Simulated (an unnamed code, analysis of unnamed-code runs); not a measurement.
# V_H in MgH2 (P4_2/mnm): configuration coordinates and capture (+1/0), part 2 of 2

How strongly does a change of charge at V_H couple to the lattice of MgH2 (P4_2/mnm)? We take a cell of 72 host atoms with 1 H taken out, with the states relaxed beforehand.

unnamed code; plane-wave PAW DFT, LDA; two charge states of a defect supercell on the line between their minima, with what follows for optical transitions and capture.

So far. Step 3 (Points between and beyond the minima): On a common scale the upper curve is charge +1 with an electron at the conduction bottom, so its minimum is set 0.85 eV (gap less level) over that of charge 0. Step 4 (The curves put together): ΔQ = 2.517 amu½ Å, ΔR = 0.660 Å, so the mode's mass is 14.5 amu. Point groups read at 0.1 Å tolerance: mm2 (lower state), mm2 (upper state).

## Step 6: Orbitals for the electron–phonon coupling

Level of this step: plane-wave DFT on norm-conserving files, LDA; tight single point of a defect supercell with an export of orbitals (unnamed code).

The coupling needs overlaps of orbitals at neighbouring structures, which the program takes from norm-conserving runs with a tight threshold. They are made at the minimum of charge 0, the less charged state, and at four steps along the line, two short and two twice as long. The cutoff is set under the files' recommended 1143 eV to save time; its effect on the coupling is not tested here.

The input cc1.nc0/input.yaml has the atoms of cc1.q0_M1.l0/input.yaml; these sections differ:

```yaml
crystal:
  symmetry: { detect: false }
basis:
  xc_grid: 2
  ecutwfc: 820
hamiltonian:
  xc: lda
  pseudopotentials: { kind: nc }
scf:
  occupations: { method: fermi_dirac, width: 0.01 }
  max_iter: 120
  lower_state_search: "off"
  n_extra_bands: 63
  convergence: { dr2_threshold: "1.0e-12 eV" }
output:
  orbitals: { bands: [v30, c30], seedname: "../cc1.nc0" }
  eigenstates: { localisation: true }
checkpoint:
  write: "../cc1.nc0.run"
  compress: false
  write_wavefunctions: true
  write_every: 100000
```

Left out against it: crystal.host.

On the command line:

```console
$ dft run input.yaml --threads 4 --pin off --max-ram 7536MiB --backend cpu --events-out ev --progress --plain --runs-dir out
```

Numbers of over 12 decimals in the logs are rounded to 6 here.

The program printed:

```text
[...]
Warning: basis.ecutwfc = 820 eV is below the records' recommended 1142.878222 eV, and the density's cutoff is lower with it unless basis.ecutrho_ratio is high enough to keep the records' density cutoff: compare with a run at a higher cutoff
Warning: the band count 207 (scf.n_extra_bands) hosts the net moment |M| = 1.0000 μB (N_el = 287) but caps the reachable moment at 2·n_bands − N_el = 127.0000 μB, below the 215 bands that the automatic rule leaves for it — a moment growing past the seed, or [...]
[...]
Crystal: 71 atoms, lattice volume = 699.899 Å³
Basis set: ecut = 820 eV, 37361 PW (Γ), exchange–correlation on 180×180×180 points (8 copies of the dense FFT grid, shifted against one another)
Bands: 207, of which v1, the nominal top of the filled ones, is band 144 counted from 1 (143 counted from 0)
Symmetry: 1 space group operations
k-points: 1
[...]
Starting moments: Σ|m| = 1 μB on 71 of 71 sites
[...]
SCF iter   1: F=—  HF=-39466.709167 eV  |F-HF|=—  |Δ(HF+E_count)|=         —  Δρ=4.80e-2 (↑4.79e-2 ↓4.80e-2)  dr2=4.81e1  dr2_m=4.85e-2  M=1.000 μB ∫|m|=1.021 μB  β_m=0.30  ethr=3.10e-3  ⟨swp⟩=6.0  Hψ=1690  notcnv=0  defer=55
[...]
SCF iter  11: F=-39448.002515 eV  HF=-39448.002515 eV  |F-HF|=0.00e0  |Δ(HF+E_count)|=  2.18e-11  Δρ=7.16e-9 (↑5.69e-9 ↓7.16e-9)  dr2=6.67e-13  dr2_m=3.95e-14  M=1.000 μB ∫|m|=1.027 μB  ethr=1.00e-12  ⟨swp⟩=19.5  Hψ=3163  notcnv=0
Converged-ψ floor refinement (derivative, response, wavefunction or occupation consumer): ⟨swp⟩=8.5  Hψ=1425  notcnv=0
SCF 1 converged in 11 iterations: F = -39448.002515 eV  dr2 = 6.67e-13
SCF converged after 11 iterations
[...]
Magnetization: 1.0000 μB (144.0000 up, 143.0000 down)
Absolute magnetization: 1.0270 μB (∫|ρ↑−ρ↓|)
[...]
Per-site moments (μB) at R_I (Å): [(0.00089888, 0.786250), (0.000493948, 0.785505), (0.0021156, 0.788438), [... 68 left out ...]
Free energy (F): -39448.002515 eV
[...]
Internal energy: -39448.002515 eV  (E = F + TS)
E sigma→0 (E₀):  -39448.002515 eV
Fermi energy:    4.785973 (↑ 5.415038, ↓ 3.410171) eV
[...]
--- Band table (eV) ---
[...]
```

It took 12 s on 4 threads of Intel Xeon Platinum 8488C (Sapphire Rapids), shared host; peak memory 2.2 GiB.

Levels next to the filling edge (bands from 0):

```tsv
spin	band	energy (eV)	occupation	spread over (atoms)
down	137	1.644	1.00	17.7
down	138	1.647	1.00	18.0
down	139	1.650	1.00	19.3
down	140	1.650	1.00	19.6
down	141	1.650	1.00	18.5
down	142	1.652	1.00	17.7
down	143	5.153	0.00	14.9
down	144	6.443	0.00	58.7
down	145	7.052	0.00	42.6
down	146	7.059	0.00	43.2
down	147	7.060	0.00	53.0
up	138	1.627	1.00	17.5
up	139	1.630	1.00	18.4
up	140	1.634	1.00	17.2
up	141	1.635	1.00	19.9
up	142	1.641	1.00	17.7
up	143	4.419	1.00	12.4
up	144	6.411	0.00	59.0
up	145	7.038	0.00	49.9
up	146	7.039	0.00	47.8
up	147	7.046	0.00	50.5
up	148	7.059	0.00	52.1
```

The displaced runs:

```tsv
Q (amu½ Å)	outcome	energy less the first (meV)	time
-0.1706	converged	3.11	12 s
-0.0853	converged	0.70	12 s
0.0853	converged	0.98	12 s
0.1706	converged	3.59	12 s
```

## Step 7: The coupling

The slope of the matrix element between the defect level and the band-edge states, along the line, is the coupling that drives capture.

cc1.yaml reads:

```yaml
reference: cc1.nc0.orbitals
displaced: [cc1.nc1.orbitals, cc1.nc2.orbitals, cc1.nc3.orbitals, cc1.nc4.orbitals]
states: [v8, c8]
```

On the command line:

```console
$ dft overlap-orbitals cc1.yaml
```

The program printed:

```text
5 exports of 60 bands, 1 k-points, 2 spin channels
  cc1.nc1.orbitals: displacement 0.0447 Å, of one atom 0.0200 Å at most, of the centre of mass 0.0000 Å (removed); Q -0.17062 amu^1/2 Å
[...]
electron–phonon couplings W at the reference, in eV/(amu^1/2 Å), by a polynomial of degree 3 in Q (geometries fitted: 4); the fit error is an estimate, the difference from a quadratic fit; collinearity error 3.0e-8
spin up, k-point 0 (0.0000, 0.0000, 0.0000)
  state  energy (eV)  occupation  completeness       dE/dQ
  v8          1.6222      1.0000      0.999962    -0.05213
  v7          1.6240      1.0000      0.999985     0.00441
  v6          1.6265      1.0000      0.999973    -0.02703
  v5          1.6297      1.0000      0.999949    -0.05435
  v4          1.6336      1.0000      0.999991    -0.01190
  v3          1.6351      1.0000      0.999993     0.00031
  v2          1.6409      1.0000      0.999991    -0.00638
  v1          4.4190      1.0000      0.999689     0.52880
  c1          6.4110      0.0000      0.999967    -0.00327
  c2          7.0378      0.0000      0.999957     0.00221
[...]
v5 c7                 5.4376    0.072722      0.070346    0.000012                     0.277292             0.012937
[...]
c7 c8                 0.0720    0.030667      0.030678    0.000008                     0.116937             0.425881
[...]
v8 v6                 0.0043    0.020886      0.020886    0.000003                     0.079639             4.882858
[...]
largest fit error between levels: 0.000029 eV/(amu^1/2 Å)
spin down, k-point 0 (0.0000, 0.0000, 0.0000)
  state  energy (eV)  occupation  completeness       dE/dQ
[...]
v4          1.6498      1.0000      0.999950    -0.00292
  v3          1.6499      1.0000      0.999981    -0.01522
  v2          1.6519      1.0000      0.999989    -0.00284
  v1          5.1529      0.0000      0.999717     0.45356
[...]
c5          7.0707      0.0000      0.999976    -0.04011
  c6          7.0943      0.0000      0.999931    -0.01168
  c7          7.1083      0.0000      0.999926    -0.03637
  c8          7.1691      0.0000      0.999938    -0.00229
[...]
largest fit error between levels: 0.000018 eV/(amu^1/2 Å)
written to cc1.orbital_overlaps
```

It took 0.32 s on 4 threads.

W = d⟨defect|H|band⟩/dQ in eV amu⁻½ Å⁻¹, root mean square over the states named: the first spread-out states under and over the defect level, with partners within 0.06 eV, five at most; they need not be the host's band edges:

```tsv
carrier	spin	defect level	edge states	|W|	|W| with the projectors' correction	fit error	slope of the defect level (same unit)
hole	up	v1	v2 v3 v4 v5 v6	0.00424	0.00278	3.9e-6	0.529
electron	up	v1	c1	7.7e-5	7.7e-5	7.4e-8	0.529
```

The largest couplings of the defect level to single states of the window: c8 (+2.72 eV) 0.062, c4 (+2.63 eV) 0.0094, c7 (+2.65 eV) 0.0066, v5 (-2.79 eV) 0.0062, c3 (+2.62 eV) 0.0010.

## Step 8: Masses of the carriers

A charged centre draws or repels the carrier, by a factor that depends on its mass.

masses/input.yaml reads:

```yaml
crystal:
  lattice:
    - [4.4291245108, 0.0, 0.0]
    - [0.0, 4.4291245108, 0.0]
    - [0.0, 0.0, 2.9731592049]
  atoms:
    - { symbol: Mg, position: [0.5, 0.5, 0.5] }
    - { symbol: Mg, position: [0.0, 0.0, 0.0] }
    - { symbol: H, position: [0.6956127192, 0.6956127192, 0.0] }
    - { symbol: H, position: [0.8043872808, 0.1956127192, 0.5] }
    - { symbol: H, position: [0.3043872808, 0.3043872808, 0.0] }
    - { symbol: H, position: [0.1956127192, 0.8043872808, 0.5] }
basis:
  ecutwfc: 420
  xc_grid: 2
hamiltonian:
  xc: lda
kpoints:
  mp_grid: { grid: [6, 6, 9] }
scf:
  occupations: { method: fixed }
  n_extra_bands: 6
  self_checks: high
output:
  eigenstates:
    kpoints:
      - [0.15625, 0.15625, -0.078125]
      - [0.17739751, 0.15625, -0.078125]
      - [0.13510249, 0.15625, -0.078125]
      - [0.15625, 0.17739751, -0.078125]
      - [0.15625, 0.13510249, -0.078125]
      - [0.15625, 0.15625, -0.06392921]
      - [0.15625, 0.15625, -0.09232079]
      - [0.398438, 0.398438, -0.5]
      - [0.41958551, 0.398438, -0.5]
      - [0.37729049, 0.398438, -0.5]
      - [0.398438, 0.41958551, -0.5]
      - [0.398438, 0.37729049, -0.5]
      - [0.398438, 0.398438, -0.48580421]
      - [0.398438, 0.398438, -0.51419579]
checkpoint:
  read: "../edges.run"
```

On the command line:

```console
$ dft run input.yaml --threads 4 --pin off --max-ram 7536MiB --backend cpu --events-out ev --progress --plain --runs-dir out
```

The program printed:

```text
[...]
Crystal: 6 atoms, lattice volume = 58.325 Å³
Basis set: ecut = 420 eV, 1145 PW (Γ), exchange–correlation on 60×60×40 points (8 copies of the dense FFT grid, shifted against one another)
Bands: 18, of which v1, the nominal top of the filled ones, is band 12 counted from 1 (11 counted from 0)
Symmetry: 16 space group operations
[...]
k-points: 50 of 324
[...]
SCF 1 converged in 2 iterations: F = -3866.934869 eV  dr2 = 2.63e-11
[...]
NSCF: frozen V_eff on 14 k-points
SCF converged after 2 iterations
Free energy (F): -3866.934869 eV
[...]
Internal energy: -3866.934869 eV  (E = F + TS)
E sigma→0 (E₀):  -3866.934869 eV
Fermi energy:    2.119160 eV
[...]
--- Band table (eV; the first three rows and the last of 50) ---
[...]
[... further k-points left out ...]
```

Elapsed: 0.44 s, on 4 threads; peak memory 0.45 GiB.

Second differences of the edge levels at 0.03 Å⁻¹, averaged as inverse masses over directions and degenerate bands, give 0.47 mₑ for electrons and 0.92 mₑ for holes (no spin–orbit coupling). They enter the Sommerfeld factor and the thermal velocity alone.

## Step 9: Capture of an electron, charge +1 to 0

The curves, the energy released (gap less level) and the coupling give the rate of capture by emission of many phonons. The lines are broadened by 0.8 of the final state's quantum from a parabola through all points (the command fits its own curves, starred points included); the degeneracy counts equivalent final structures from the two point groups; the ions beyond the cell enter as one more mode, at the host's longitudinal optical energy from its linear-response run.

cc1.electron.yaml reads:

```yaml
curves:
  runs:
    initial: [cc1.qp1.lm0.5.run, cc1.qp1.lm0.25.run, cc1.qp1.l0.run, cc1.qp1.l0.25.run, cc1.qp1.l0.5.run, cc1.qp1.l0.75.run, cc1.qp1.l1.run, cc1.qp1.l1.25.run, cc1.qp1.l1.5.run]
    final: [cc1.q0_M1.lm0.5.run, cc1.q0_M1.lm0.25.run, cc1.q0_M1.l0.run, cc1.q0_M1.l0.25.run, cc1.q0_M1.l0.5.run, cc1.q0_M1.l0.75.run, cc1.q0_M1.l1.run, cc1.q0_M1.l1.25.run, cc1.q0_M1.l1.5.run]
    polar_host:
      electronic_epsilon: 4.18
      static_epsilon: 10.63
      phonon_energy: "135.2 meV"
energy_released: "0.852 eV"
coupling: 7.68e-05
coupling_at: final
degeneracy: 1
carrier:
  effective_mass: 0.469
  charge_ratio: -1
  epsilon: 10.63
temperatures: [150, 200, 250, 300, 350, 700]
broadening: "21.6 meV"
```

On the command line:

```console
$ dft capture-carriers cc1.electron.yaml
```

The program printed:

```text
initial          Q = 2.5147 u^1/2 Å, phonon energy 0.03044 eV, fitted to 0.00464 eV r.m.s.
final            Q = 0.0187 u^1/2 Å, phonon energy 0.02666 eV, fitted to 0.02043 eV r.m.s.
crossing         Q = 3.3123 u^1/2 Å, 0.0705 eV over the initial minimum
off the line     0.0000 u^1/2 Å at the most
beyond the cell  phonon energy 0.13520 eV, Huang–Rhys factor 2.4703, in the rates and not in the crossing
volume           699.90 Å^3
   T (K)   rate (1/s)   Sommerfeld   C (cm^3/s)     σ (cm^2)
   150.0     5.8249e8     1.4821e1   6.0421e-12   5.0103e-19
   200.0     5.7363e8     1.2837e1   5.1539e-12   3.7012e-19
   250.0     5.6338e8     1.1485e1   4.5285e-12   2.9088e-19
   300.0     5.5208e8     1.0488e1   4.0524e-12   2.3762e-19
   350.0     5.3999e8     9.7136e0   3.6711e-12   1.9929e-19
   700.0     4.5394e8     6.9010e0   2.1925e-12   8.4163e-20
note: cc1.q0_M1.l0.run: stability_check_not_made
```

Wall time 0.37 s (4 threads).

The same call with one choice changed, at 300 K:

```tsv
change	C (cm³/s)	ratio to the first
none	4.05e-12	1
curves fitted to degree 4	4.03e-12	1.00
```

The fitted parabolas miss points or take in starred ones, and a rate that needs many phonons depends steeply on them.

## Step 10: Capture of a hole, charge 0 to +1

The curves, the energy released (the level) and the coupling give the rate of capture by emission of many phonons. The lines are broadened by 0.8 of the final state's quantum from a parabola through all points (the command fits its own curves, starred points included); the degeneracy counts equivalent final structures from the two point groups; the ions beyond the cell enter as one more mode, at the host's longitudinal optical energy from its linear-response run.

cc1.hole.yaml reads:

```yaml
curves:
  runs:
    initial: [cc1.q0_M1.lm0.5.run, cc1.q0_M1.lm0.25.run, cc1.q0_M1.l0.run, cc1.q0_M1.l0.25.run, cc1.q0_M1.l0.5.run, cc1.q0_M1.l0.75.run, cc1.q0_M1.l1.run, cc1.q0_M1.l1.25.run, cc1.q0_M1.l1.5.run]
    final: [cc1.qp1.lm0.5.run, cc1.qp1.lm0.25.run, cc1.qp1.l0.run, cc1.qp1.l0.25.run, cc1.qp1.l0.5.run, cc1.qp1.l0.75.run, cc1.qp1.l1.run, cc1.qp1.l1.25.run, cc1.qp1.l1.5.run]
    polar_host:
      electronic_epsilon: 4.18
      static_epsilon: 10.63
      phonon_energy: "135.2 meV"
energy_released: "2.534 eV"
coupling: 0.00278
coupling_at: initial
degeneracy: 1
carrier:
  effective_mass: 0.918
  charge_ratio: 0
  epsilon: 10.63
temperatures: [100, 300, 400, 500, 600, 700]
broadening: "24.3 meV"
```

On the command line:

```console
$ dft capture-carriers cc1.hole.yaml
```

The program printed:

```text
initial          Q = 2.4984 u^1/2 Å, phonon energy 0.02666 eV, fitted to 0.02043 eV r.m.s.
final            Q = 0.0025 u^1/2 Å, phonon energy 0.03044 eV, fitted to 0.00464 eV r.m.s.
crossing         Q = 5.4296 u^1/2 Å, 0.7307 eV over the initial minimum, past the computed points
off the line     0.0000 u^1/2 Å at the most
[...]
volume           699.90 Å^3
   T (K)   rate (1/s)   Sommerfeld   C (cm^3/s)     σ (cm^2)
   100.0     1.5206e6     1.0000e0   1.0643e-15   1.5123e-22
   300.0     1.7351e7     1.0000e0   1.2144e-14   9.9622e-22
   400.0     5.2975e7     1.0000e0   3.7077e-14   2.6342e-21
   500.0     1.3729e8     1.0000e0   9.6089e-14   6.1059e-21
   600.0     3.0442e8     1.0000e0   2.1306e-13   1.2359e-20
   700.0     5.8943e8     1.0000e0   4.1254e-13   2.2156e-20
note: cc1.q0_M1.l0.run: stability_check_not_made
```

Wall time 0.46 s (4 threads).

The same call with one choice changed, at 300 K:

```tsv
change	C (cm³/s)	ratio to the first
none	1.21e-14	1
curves fitted to degree 4	2.63e-15	0.22
a broadening of 0.1 phonon quanta (wrong on purpose)	1.20e-14	0.99
2.934 eV released, off the level's value on purpose (wrong on purpose)	2.38e-16	0.020
the coupling taken at the final minimum (wrong on purpose)	1.24e-13	10
```

The fitted parabolas miss points or take in starred ones, and a rate that needs many phonons depends steeply on them.

## Step 11: Results

```yaml
level_plus_1_over_0_above_the_valence_top: 2.53 eV
delta_q: 2.52 amu½ Å
relaxation_energy_of_charge_plus_1: 0.69 eV
relaxation_energy_of_charge_0: 0.58 eV
effective_phonon_of_charge_0: 28 meV
huang_rhys_factor_of_charge_0: 20.7
vertical_level_plus_1_to_0: 3.41 eV above the valence top
vertical_level_0_to_plus_1: 1.54 eV above the valence top
coupling_to_the_filled_band_states_v2_v3_v4_v5_v6: 0.0028 eV amu⁻½ Å⁻¹
coupling_to_the_empty_band_states_c1: 7.7e-5 eV amu⁻½ Å⁻¹
```

What this shows: A change of charge +1/0 moves the atoms by ΔQ = 2.52 amu½ Å and the cell's lattice takes up 0.69 eV (charge +1) and 0.58 eV (charge 0). From the lower to the upper state's minimum the largest moves are 0.26 to 0.30 Å, by 3 Mg atoms, 1.9 Å from the defect's centre. From the cell's curves alone, an electron falling from the conduction bottom emits at 0.27 eV, and lifting it back takes 1.54 eV. For 0 to +1, the corrected one-particle levels (2.30 and 0.88 eV) miss the vertical level from total energies (1.54 eV) by up to 0.76 eV; LDA's curvature in the occupation and the error of the finite-size corrections both go into that miss. With the corrections the emission is -0.02 eV, not 0.27: the difference comes from what the ions beyond the cell would take up later and the corrections and alignments at the two structures. Along this line the defect level barely couples to the empty band states taken, so the printed electron coefficient (4.1e-12 cm³/s at 300 K) isn't taken as a result: other states of the band, or modes off this line, can couple more. Along this line the defect level barely couples to the filled band states taken, so the printed hole coefficient (1.2e-14 cm³/s at 300 K) isn't taken as a result: other states of the band, or modes off this line, can couple more. The band states that the cell holds at the zone centre lie 1.37 eV farther apart than the gap, either because an edge doesn't fold onto this point or because the defect and the small cell push them apart; a coupling or rate may be that of a state off the edge. One coordinate stands for all modes. Where the curves cross high up or not at all, a rate falls steeply with the energy released, so the functional's gap error can move it by orders of magnitude. Ions beyond the cell can't answer the change of charge, so relaxation energies and S on the line, which come from uncorrected cell energies, are too small in ionic hosts, in small cells by a factor that can pass two. The runs told in this session's steps took 2.1 min of wall time together, on 4 threads. Limits: sampling at the zone centre alone can move energies of charged and open-shell states by tenths of an eV or more in cells of this size; the images are only 8.9 Å apart; LDA makes the gap too small and tends to spread out bound carriers.

[Logs are printed without paths, hosts, clocks, repeated set-up lines and the standing remarks that a program may print on its own settings, such as how far it seeks lower states.]

[Hosts, paths, dates, database ids (printed as entryN), source tags and the programs' standing remarks are cut or masked in the printed files.]

[For some hosts the program warned that the k-mesh of the response run may be too coarse for force constants and the static dielectric constant; such warnings are not shown here.]
